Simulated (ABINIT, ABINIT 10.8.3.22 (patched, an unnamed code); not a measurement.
# Ca2H6Os (Fm-3m): one start, several treatments of the self-energy

How much does the gap of Ca2H6Os (Fm-3m) depend on the approximation to the self-energy?

Program: ABINIT 10.8.3.22 (patched build). Level of theory: PBEsol and many-body steps on it, plane waves. Results are calculated unless marked as measured.

## (1) The structure

Symmetry: Fm-3m, No. 225, cubic system. The conventional cell has a = 7.230 Å, b = 7.230 Å, c = 7.230 Å, α = 90.00°, β = 90.00°, γ = 90.00°. Ca has 12 H at 2.56 Å nearest. Nearest to H lie 1 Os at 1.71 Å and 4 H at 2.42 Å and 4 Ca at 2.56 Å. Os has 6 H at 1.71 Å nearest. Farther neighbours are not listed.

Coordinates:

```cif
data_structure
_symmetry_space_group_name_H-M 'Fm-3m'
_symmetry_Int_Tables_number 225
_cell_length_a 7.2296
_cell_length_b 7.2296
_cell_length_c 7.2296
_cell_angle_alpha 90.000
_cell_angle_beta 90.000
_cell_angle_gamma 90.000
_cell_volume 377.88
loop_
_atom_site_label
_atom_site_type_symbol
_atom_site_symmetry_multiplicity
_atom_site_Wyckoff_symbol
_atom_site_fract_x
_atom_site_fract_y
_atom_site_fract_z
_atom_site_occupancy
Ca1 Ca 8 c 0.25000 0.75000 0.75000 1
H1 H 24 e 0.23718 0.00000 0.00000 1
Os1 Os 4 a 0.00000 0.00000 0.00000 1
```

The cell and positions are those that the Materials Project relaxed with its own functionals (PBE, PBE+U or r2SCAN), kept fixed. Spin-orbit coupling is left out unless a step names it.

## (2) Empty states on the mesh, 2×2×2 mesh, 190 bands

This step: ABINIT 10.8.3.22 (patched build); DFT, PBEsol, plane waves, norm-conserving pseudopotentials.

The sums over transitions need many empty states on a uniform mesh; this step solves for them.

Contents of run.abi:

```
acell 3*1.0 Angstrom
rprim 
  0.000000000000 3.614821300000 3.614821300000
  3.614821300000 0.000000000000 3.614821300000
  3.614821300000 3.614821300000 0.000000000000
ntypat 3
znucl 20 1 76
natom 9
typat 1 1 2 2 2 2 2 2 3
xred 
  0.250000000000 0.250000000000 0.250000000000
  0.750000000000 0.750000000000 0.750000000000
  0.762819760000 0.237180240000 0.237180240000
  0.237180240000 0.762819760000 0.762819760000
  0.237180240000 0.762819760000 0.237180240000
  0.762819760000 0.237180240000 0.762819760000
  0.237180240000 0.237180240000 0.762819760000
  0.762819760000 0.762819760000 0.237180240000
  0.000000000000 0.000000000000 0.000000000000
pp_dirpath "pseudos"
pseudos "Ca.upf, H.upf, Os.upf"
ecut 33
ngkpt 2 2 2
nshiftk 1
shiftk 0 0 0
kptopt 1
chksymbreak 0
iscf -2
irdden 1
istwfk *1
nband 190
nbdbuf 16
tolwfr 1e-09
nstep 60
prtvol 0
indata_prefix "in"
outdata_prefix "out"
tmpdata_prefix "tmp"
```

The run is started by

```sh
abinit run.abi > log
```

Numbers of over 12 decimals in the logs are rounded to 6 here.

What it wrote:

```text
.Version 10.8.3.22 of ABINIT. v10.8.2 released Aug 2026.

 Symmetries : space group Fm -3 m (#225); Bravais cF (face-center cubic)
[... echo of the input left out ...]
== DATASET  1 ==================================================================
-   mpi_nproc: 1, omp_nthreads: -1 (-1 if OMP is not activated)

--- !DatasetInfo
iteration_state: {dtset: 1, }
dimensions: {natom: 9, nkpt: 3, mband: 190, nsppol: 1, nspinor: 1, nspden: 1, mpw: 5817, }
cutoff_energies: {ecut:  33.0, pawecutdg:  -1.0, }
[...]
2.69139    2.69139    2.69139    2.72850    2.72850    2.72850    2.73674    2.73674
   2.73674    2.89049    2.89049    2.89050    2.90652    2.90653    2.90653    2.94158
   2.94176    2.94229    2.96615    2.96661    2.97020    2.97800
 prteigrs : prtvol=0 or 1, do not print more k-points.

== END DATASET(S) ==============================================================
================================================================================

 -outvars: echo values of variables after computation  --------
            nband         190
             nkpt           3
          spgroup         225
 [... the other variables as echoed above ...]

 Calculation completed.
```

Wall time 2.7 min (1 MPI rank of Intel Xeon Platinum 8559C (Emerald Rapids), shared host); peak memory 0.13 GiB.

Numbers from this step:

| Property | Result |
| --- | --- |
| gap | 2.604 eV |
| k of the valence top | 0.5, 0.5, 0 |
| k of the conduction bottom | 0.5, 0.5, 0 |
| least direct gap | 2.604 eV |
| k points computed | 3 |
| lowest point of the top converged band, above the valence top | 69.6299 eV |

On this mesh the gap is 2.604 eV.

The density comes from a self-consistent run that is not shown.

## (3) Screening, 2×2×2 mesh, 83 bands, screening to 114.3 eV

The RPA dielectric matrix is built and inverted for each q.

This step: RPA screening on PBEsol, plane waves, norm-conserving pseudopotentials.

run.abi, as its differences from that of step 2:

```diff
@@ -27,10 +27,11 @@
 chksymbreak 0
-iscf -2
-irdden 1
 istwfk *1
-nband 190
-nbdbuf 16
-tolwfr 1e-09
-nstep 60
-prtvol 0
+occopt 1
+irdwfk 1
+optdriver 3
+nband 83
+ecuteps 4.2
+inclvkb 2
+awtr 1
+symchi 1
 indata_prefix "in"
```

The run is started by

```sh
abinit run.abi > log
```

What it wrote:

```text
.Version 10.8.3.22 of ABINIT. v10.8.2 released Aug 2026.

 Symmetries : space group Fm -3 m (#225); Bravais cF (face-center cubic)
[... echo of the input left out ...]
== DATASET  1 ==================================================================
-   mpi_nproc: 1, omp_nthreads: -1 (-1 if OMP is not activated)

--- !DatasetInfo
iteration_state: {dtset: 1, }
dimensions: {natom: 9, nkpt: 3, mband: 83, nsppol: 1, nspinor: 1, nspden: 1, mpw: 5817, }
cutoff_energies: {ecut:  33.0, pawecutdg:  -1.0, }
electrons: {nelect:   4.20000000E+01, charge:   0.00000000E+00, occopt:   1.00000000E+00, tsmear:   1.00000000E-02, }

 SCREENING: Calculation of the susceptibility and dielectric matrices

 Based on a program developped by R.W. Godby, V. Olevano, G. Onida, and L. Reining.
 Incorporated in ABINIT by V. Olevano, G.-M. Rignanese, and M. Torrent.
.Using double precision arithmetic ; gwpc =  8

[... cell and pseudopotentials left out ...]
--------------------------------------------------------------------------------

 ==== K-mesh for the wavefunctions ====
 Number of points in the irreducible wedge :     3
[... list of points left out ...]
 Together with 48 symmetry operations and time-reversal symmetry
 yields     8 points in the full Brillouin Zone.

 ==== Q-mesh for the screening function ====
 Number of points in the irreducible wedge :     3
[... list of points left out ...]
 Together with 48 symmetry operations and time-reversal symmetry
 yields     8 points in the full Brillouin Zone.

 setmesh: FFT mesh size selected  =    36x   36x   36
          total number of points  =        46656

 vcoul_init : cutoff-mode = AUXILIARY_FUNCTION
 q-points for optical limit:   1
     1)      0.000010    0.000020    0.000030

- screening: taking advantage of time-reversal symmetry
- Maximum band index for partially occupied states nbvw = 21
- Remaining bands to be divided among processors   nbcw = 62
- Number of bands treated by each node ~62

 Number of electrons calculated from density =   42.0000; Expected =   42.0000
 average of density, n =  0.065881
 r_s =    1.5360
 omega_plasma =   24.7592 [eV]

 calculating chi0 at frequencies [eV] :
  1    0.000000E+00    0.000000E+00
  2    0.000000E+00    2.475921E+01

--------------------------------------------------------------------------------
  q-point number  1        q = ( 0.000000, 0.000000, 0.000000) [r.l.u.]
--------------------------------------------------------------------------------
[... chi0 elements left out ...]
 For q-point:  0.000010 0.000020 0.000030
  dielectric constant =   4.7287
  dielectric constant without local fields =   5.7233

  Average fulfillment of the sum rule on Im[epsilon] for q-point    1 :     53.43  [%]
[... wings left out ...]
  q-point number  2        q = ( 0.500000, 0.000000, 0.000000) [r.l.u.]
--------------------------------------------------------------------------------
[... chi0 elements left out ...]
  Average fulfillment of the sum rule on Im[epsilon] for q-point    2 :     61.84  [%]

 [... 1 further q-points ...]
```

Run time: 32 s. Hardware: 1 MPI rank; peak memory 0.39 GiB.

This step gave:

| Property | Result |
| --- | --- |
| ε∞ with local fields, on this mesh, along the program's q direction | 4.729 |
| the same without local fields | 5.723 |
| plasma frequency | 24.76 eV |
| plane waves in the screening matrix | 259 |

Local fields lower ε∞ by 17 %. On a Γ-centred mesh this coarse the value itself is usually too large, while a short band sum pulls it down.

## (4) G0W0, Godby-Needs plasmon pole

The self-energy is evaluated for the states that the input lists, and the levels follow from it, in one-shot runs by the linearised quasiparticle equation.

This step: G0W0 on PBEsol, plane waves, norm-conserving pseudopotentials.

run.abi, as its differences from that of step 3:

```diff
@@ -30,8 +30,17 @@
 irdwfk 1
-optdriver 3
+optdriver 4
 nband 83
+gwcalctyp 0
+ecutsigx 33
+symsigma 1
+nkptgw 2
+kptgw 
+  0.5000000000 0.5000000000 0.0000000000
+  0.0000000000 0.0000000000 0.0000000000
+bdgw 
+  20 23
+  19 23
 ecuteps 4.2
-inclvkb 2
-awtr 1
-symchi 1
+irdscr 1
+ppmodel 1
 indata_prefix "in"
```

The run is started by

```sh
abinit run.abi > log
```

What it wrote:

```text
.Version 10.8.3.22 of ABINIT. v10.8.2 released Aug 2026.

 Symmetries : space group Fm -3 m (#225); Bravais cF (face-center cubic)
[... echo of the input left out ...]
== DATASET  1 ==================================================================
-   mpi_nproc: 1, omp_nthreads: -1 (-1 if OMP is not activated)

--- !DatasetInfo
iteration_state: {dtset: 1, }
dimensions: {natom: 9, nkpt: 3, mband: 83, nsppol: 1, nspinor: 1, nspden: 1, mpw: 5817, }
cutoff_energies: {ecut:  33.0, pawecutdg:  -1.0, }
electrons: {nelect:   4.20000000E+01, charge:   0.00000000E+00, occopt:   1.00000000E+00, tsmear:   1.00000000E-02, }

 SIGMA: Calculation of the GW corrections

 Based on a program developped by R.W. Godby, V. Olevano, G. Onida, and L. Reining.
 Incorporated in ABINIT by V. Olevano, G.-M. Rignanese, and M. Torrent.
.Using double precision arithmetic ; gwpc =  8

[... cell and pseudopotentials left out ...]
--------------------------------------------------------------------------------

 ==== K-mesh for the wavefunctions ====
 Number of points in the irreducible wedge :     3
[... list of points left out ...]
 Together with 48 symmetry operations and time-reversal symmetry
 yields     8 points in the full Brillouin Zone.

 ==== Q-mesh for screening function ====
 Number of points in the irreducible wedge :     3
[... list of points left out ...]
 Together with 48 symmetry operations and time-reversal symmetry
 yields     8 points in the full Brillouin Zone.

 vcoul_init : cutoff-mode = AUXILIARY_FUNCTION
 q-points for optical limit:   1
     1)      0.000010    0.000020    0.000030
 setmesh: FFT mesh size selected  =    50x   50x   50
          total number of points  =       125000

 Number of electrons calculated from density =   42.0000; Expected =   42.0000
 average of density, n =  0.065881
 r_s =    1.5360
 omega_plasma =   24.7592 [eV]

 === KS Band Gaps ===
  >>>> For spin  1
   Minimum direct gap =   2.6043 [eV], located at k-point      :   0.5000  0.5000  0.0000
   Fundamental gap    =   2.6043 [eV], Top of valence bands at :   0.5000  0.5000  0.0000
                                       Bottom of conduction at :   0.5000  0.5000  0.0000
 SIGMA fundamental parameters:
 PLASMON POLE MODEL  1
 number of plane-waves for SigmaX                 5817
 number of plane-waves for SigmaC and W            259
 number of plane-waves for wavefunctions          5817
 number of bands                                    83
 number of independent spin polarizations            1
 number of spinorial components                      1
 number of k-points in IBZ                           3
 number of q-points in IBZ                           3
 number of symmetry operations                      48
 number of k-points in BZ                            8
 number of q-points in BZ                            8
 number of frequencies for dSigma/dE                 9
 frequency step for dSigma/dE [eV]                0.25
 number of omega for Sigma on real axis              0
 max omega for Sigma on real axis  [eV]           0.00
 zcut for avoiding poles [eV]                     0.10

 EPSILON^-1 parameters (SCR file):
 dimension of the eps^-1 matrix on file            259
 dimension of the eps^-1 matrix used               259
 number of plane-waves for wavefunctions          5817
 number of bands                                    83
 number of q-points in IBZ                           3
 number of frequencies                               2
 number of real frequencies                          1
 number of imag frequencies                          1

 matrix elements of self-energy operator (all in [eV])

 Perturbative Calculation

--- !SelfEnergy_ee
iteration_state: {dtset: 1, }
kpoint     : [   0.500,    0.500,    0.000, ]
spin       : 1
KS_gap     :    2.604
QP_gap     :    3.834
Delta_QP_KS:    1.230
data: !SigmaeeData |
     Band     E0 <VxcDFT>   SigX SigC(E0)      Z dSigC/dE  Sig(E)    E-E0       E
       20   4.616 -17.054 -19.640   3.181   0.799  -0.252 -16.579   0.475   5.091
       21   4.616 -17.054 -19.640   3.181   0.799  -0.252 -16.579   0.475   5.091
       22   7.221 -13.746  -8.661  -3.030   0.829  -0.206 -12.042   1.705   8.925
       23   8.171 -12.329  -6.155  -3.738   0.831  -0.203 -10.304   2.025  10.196

--- !SelfEnergy_ee
iteration_state: {dtset: 1, }
kpoint     : [   0.000,    0.000,    0.000, ]
spin       : 1
KS_gap     :    4.543
QP_gap     :    6.528
Delta_QP_KS:    1.985
data: !SigmaeeData |
     Band     E0 <VxcDFT>   SigX SigC(E0)      Z dSigC/dE  Sig(E)    E-E0       E
       19   4.447 -16.649 -19.388   3.180   0.798  -0.252 -16.297   0.352   4.799
       20   4.447 -16.649 -19.388   3.180   0.798  -0.252 -16.297   0.352   4.799
       21   4.447 -16.649 -19.388   3.180   0.798  -0.252 -16.297   0.352   4.799
       22   8.990 -14.735  -8.063  -3.825   0.821  -0.218 -12.398   2.338  11.327
       23   8.990 -14.735  -8.063  -3.825   0.821  -0.218 -12.398   2.338  11.327

== END DATASET(S) ==============================================================
================================================================================

 -outvars: echo values of variables after computation  --------
           etotal      0.0000000000E+00
            nband          83
             nkpt           3
          spgroup         225
 [... the other variables as echoed above ...]

 Calculation completed.
```

Elapsed: 16 s, on 1 MPI rank; peak memory 0.32 GiB.

Numbers from this step:

```
G0W0 gap on the points computed              : 3.834 eV
starting gap on the mesh                     : 2.604 eV
k of the valence top                         : 0.5, 0.5, 0
k of the conduction bottom                   : 0.5, 0.5, 0
Z at the valence top                         : 0.799
Z at the conduction bottom                   : 0.829
least direct G0W0 gap on the computed points : 3.834 eV
```

The gap on the mesh goes from 2.60 eV to 3.83 eV, a correction of +1.23 eV.

## (5) G0W0, von der Linden-Horsch plasmon pole

run.abi, as its differences from that of step 4:

```diff
@@ -44,3 +44,3 @@
 irdscr 1
-ppmodel 1
+ppmodel 3
 indata_prefix "in"
```

The run is started by

```sh
abinit run.abi > log
```

What it wrote:

```text
.Version 10.8.3.22 of ABINIT. v10.8.2 released Aug 2026.

 Symmetries : space group Fm -3 m (#225); Bravais cF (face-center cubic)
[... echo of the input left out ...]
== DATASET  1 ==================================================================
-   mpi_nproc: 1, omp_nthreads: -1 (-1 if OMP is not activated)

--- !DatasetInfo
iteration_state: {dtset: 1, }
dimensions: {natom: 9, nkpt: 3, mband: 83, nsppol: 1, nspinor: 1, nspden: 1, mpw: 5817, }
cutoff_energies: {ecut:  33.0, pawecutdg:  -1.0, }
electrons: {nelect:   4.20000000E+01, charge:   0.00000000E+00, occopt:   1.00000000E+00, tsmear:   1.00000000E-02, }

 SIGMA: Calculation of the GW corrections

 Based on a program developped by R.W. Godby, V. Olevano, G. Onida, and L. Reining.
 Incorporated in ABINIT by V. Olevano, G.-M. Rignanese, and M. Torrent.
.Using double precision arithmetic ; gwpc =  8

[... cell and pseudopotentials left out ...]
--------------------------------------------------------------------------------

 ==== K-mesh for the wavefunctions ====
 Number of points in the irreducible wedge :     3
[... list of points left out ...]
 Together with 48 symmetry operations and time-reversal symmetry
 yields     8 points in the full Brillouin Zone.

 ==== Q-mesh for screening function ====
 Number of points in the irreducible wedge :     3
[... list of points left out ...]
 Together with 48 symmetry operations and time-reversal symmetry
 yields     8 points in the full Brillouin Zone.

 vcoul_init : cutoff-mode = AUXILIARY_FUNCTION
 q-points for optical limit:   1
     1)      0.000010    0.000020    0.000030
 setmesh: FFT mesh size selected  =    50x   50x   50
          total number of points  =       125000

 Number of electrons calculated from density =   42.0000; Expected =   42.0000
[...]
number of omega for Sigma on real axis              0
 max omega for Sigma on real axis  [eV]           0.00
 zcut for avoiding poles [eV]                     0.10

 EPSILON^-1 parameters (SCR file):
 dimension of the eps^-1 matrix on file            259
 dimension of the eps^-1 matrix used               259
 number of plane-waves for wavefunctions          5817
 number of bands                                    83
 number of q-points in IBZ                           3
 number of frequencies                               2
 number of real frequencies                          1
 number of imag frequencies                          1

 matrix elements of self-energy operator (all in [eV])

 Perturbative Calculation

--- !SelfEnergy_ee
iteration_state: {dtset: 1, }
kpoint     : [   0.500,    0.500,    0.000, ]
spin       : 1
KS_gap     :    2.604
QP_gap     :    3.898
Delta_QP_KS:    1.294
data: !SigmaeeData |
     Band     E0 <VxcDFT>   SigX SigC(E0)      Z dSigC/dE  Sig(E)    E-E0       E
       20   4.616 -17.054 -19.640   3.020   0.860  -0.163 -16.681   0.373   4.990
       21   4.616 -17.054 -19.640   3.020   0.860  -0.163 -16.681   0.373   4.990
       22   7.221 -13.746  -8.661  -3.188   0.879  -0.138 -12.079   1.667   8.888
[...]
--- !SelfEnergy_ee
iteration_state: {dtset: 1, }
kpoint     : [   0.000,    0.000,    0.000, ]
spin       : 1
KS_gap     :    4.543
QP_gap     :    6.743
Delta_QP_KS:    2.200
data: !SigmaeeData |
     Band     E0 <VxcDFT>   SigX SigC(E0)      Z dSigC/dE  Sig(E)    E-E0       E
[...]
22   8.990 -14.735  -8.063  -3.896   0.874  -0.144 -12.308   2.427  11.417
       23   8.990 -14.735  -8.063  -3.896   0.874  -0.144 -12.308   2.427  11.417

== END DATASET(S) ==============================================================
================================================================================

 -outvars: echo values of variables after computation  --------
           etotal      0.0000000000E+00
            nband          83
             nkpt           3
          spgroup         225
 [... the other variables as echoed above ...]

 Calculation completed.
```

Wall time 7.3 s (1 MPI rank); peak memory 0.31 GiB.

Numbers from this step:

- G0W0 gap on the points computed: 3.898 eV
- starting gap on the mesh: 2.604 eV
- k of the valence top: 0.5, 0.5, 0
- k of the conduction bottom: 0.5, 0.5, 0
- Z at the valence top: 0.86
- Z at the conduction bottom: 0.879
- least direct G0W0 gap on the computed points: 3.898 eV

Against G0W0 in ABINIT (2×2×2 mesh, 83 bands, screening to 114.3 eV, Godby-Needs plasmon pole), the gap moves by +0.064 eV.

## (6) G0W0, Engel-Farid plasmon pole

run.abi, as its differences from that of step 5:

```diff
@@ -44,3 +44,3 @@
 irdscr 1
-ppmodel 3
+ppmodel 4
 indata_prefix "in"
```

The run is started by

```sh
abinit run.abi > log
```

What it wrote:

```text
.Version 10.8.3.22 of ABINIT. v10.8.2 released Aug 2026.

 Symmetries : space group Fm -3 m (#225); Bravais cF (face-center cubic)
[... echo of the input left out ...]
== DATASET  1 ==================================================================
-   mpi_nproc: 1, omp_nthreads: -1 (-1 if OMP is not activated)

--- !DatasetInfo
iteration_state: {dtset: 1, }
dimensions: {natom: 9, nkpt: 3, mband: 83, nsppol: 1, nspinor: 1, nspden: 1, mpw: 5817, }
cutoff_energies: {ecut:  33.0, pawecutdg:  -1.0, }
[...]
Band     E0 <VxcDFT>   SigX SigC(E0)      Z dSigC/dE  Sig(E)    E-E0       E
[...]
22   8.990 -14.735  -8.063  -3.771   0.829  -0.206 -12.329   2.406  11.396
       23   8.990 -14.735  -8.063  -3.771   0.829  -0.206 -12.329   2.406  11.396

== END DATASET(S) ==============================================================
================================================================================

 -outvars: echo values of variables after computation  --------
           etotal      0.0000000000E+00
            nband          83
             nkpt           3
          spgroup         225
 [... the other variables as echoed above ...]

 Calculation completed.
```

It took 7.2 s on 1 MPI rank; peak memory 0.32 GiB.

This step gave:

* G0W0 gap on the points computed: 3.874 eV
* starting gap on the mesh: 2.604 eV
* k of the valence top: 0.5, 0.5, 0
* k of the conduction bottom: 0.5, 0.5, 0
* least direct G0W0 gap on the computed points: 3.874 eV

Against G0W0 in ABINIT (2×2×2 mesh, 83 bands, screening to 114.3 eV, Godby-Needs plasmon pole), the gap moves by +0.040 eV.

(Continued in part 2 of 2.)

[Paths, hosts, dates, memory and timing lines, banners, echoed tables and standing remarks are left out of the program output.]

[Logs are printed without paths, hosts, clocks, repeated set-up lines and the standing remarks that a program may print on its own settings, such as how far it seeks lower states.]

[Runs of the session that timed out or met a known fault of the program may be left out.]

[Hosts, paths, dates, database ids (printed as entryN), source tags and the programs' standing remarks are cut or masked in the printed files.]

[G0W0 gaps are taken among the corrected bands and points alone; a level outside them can change the order at an edge.]

[Where the unnamed code stands beside ABINIT at settings called matched, ABINIT's density can come from a denser mesh and the files from another edition; pairs whose starting gaps differed by over 0.03 eV were left out, so agreement reads better than it is.]
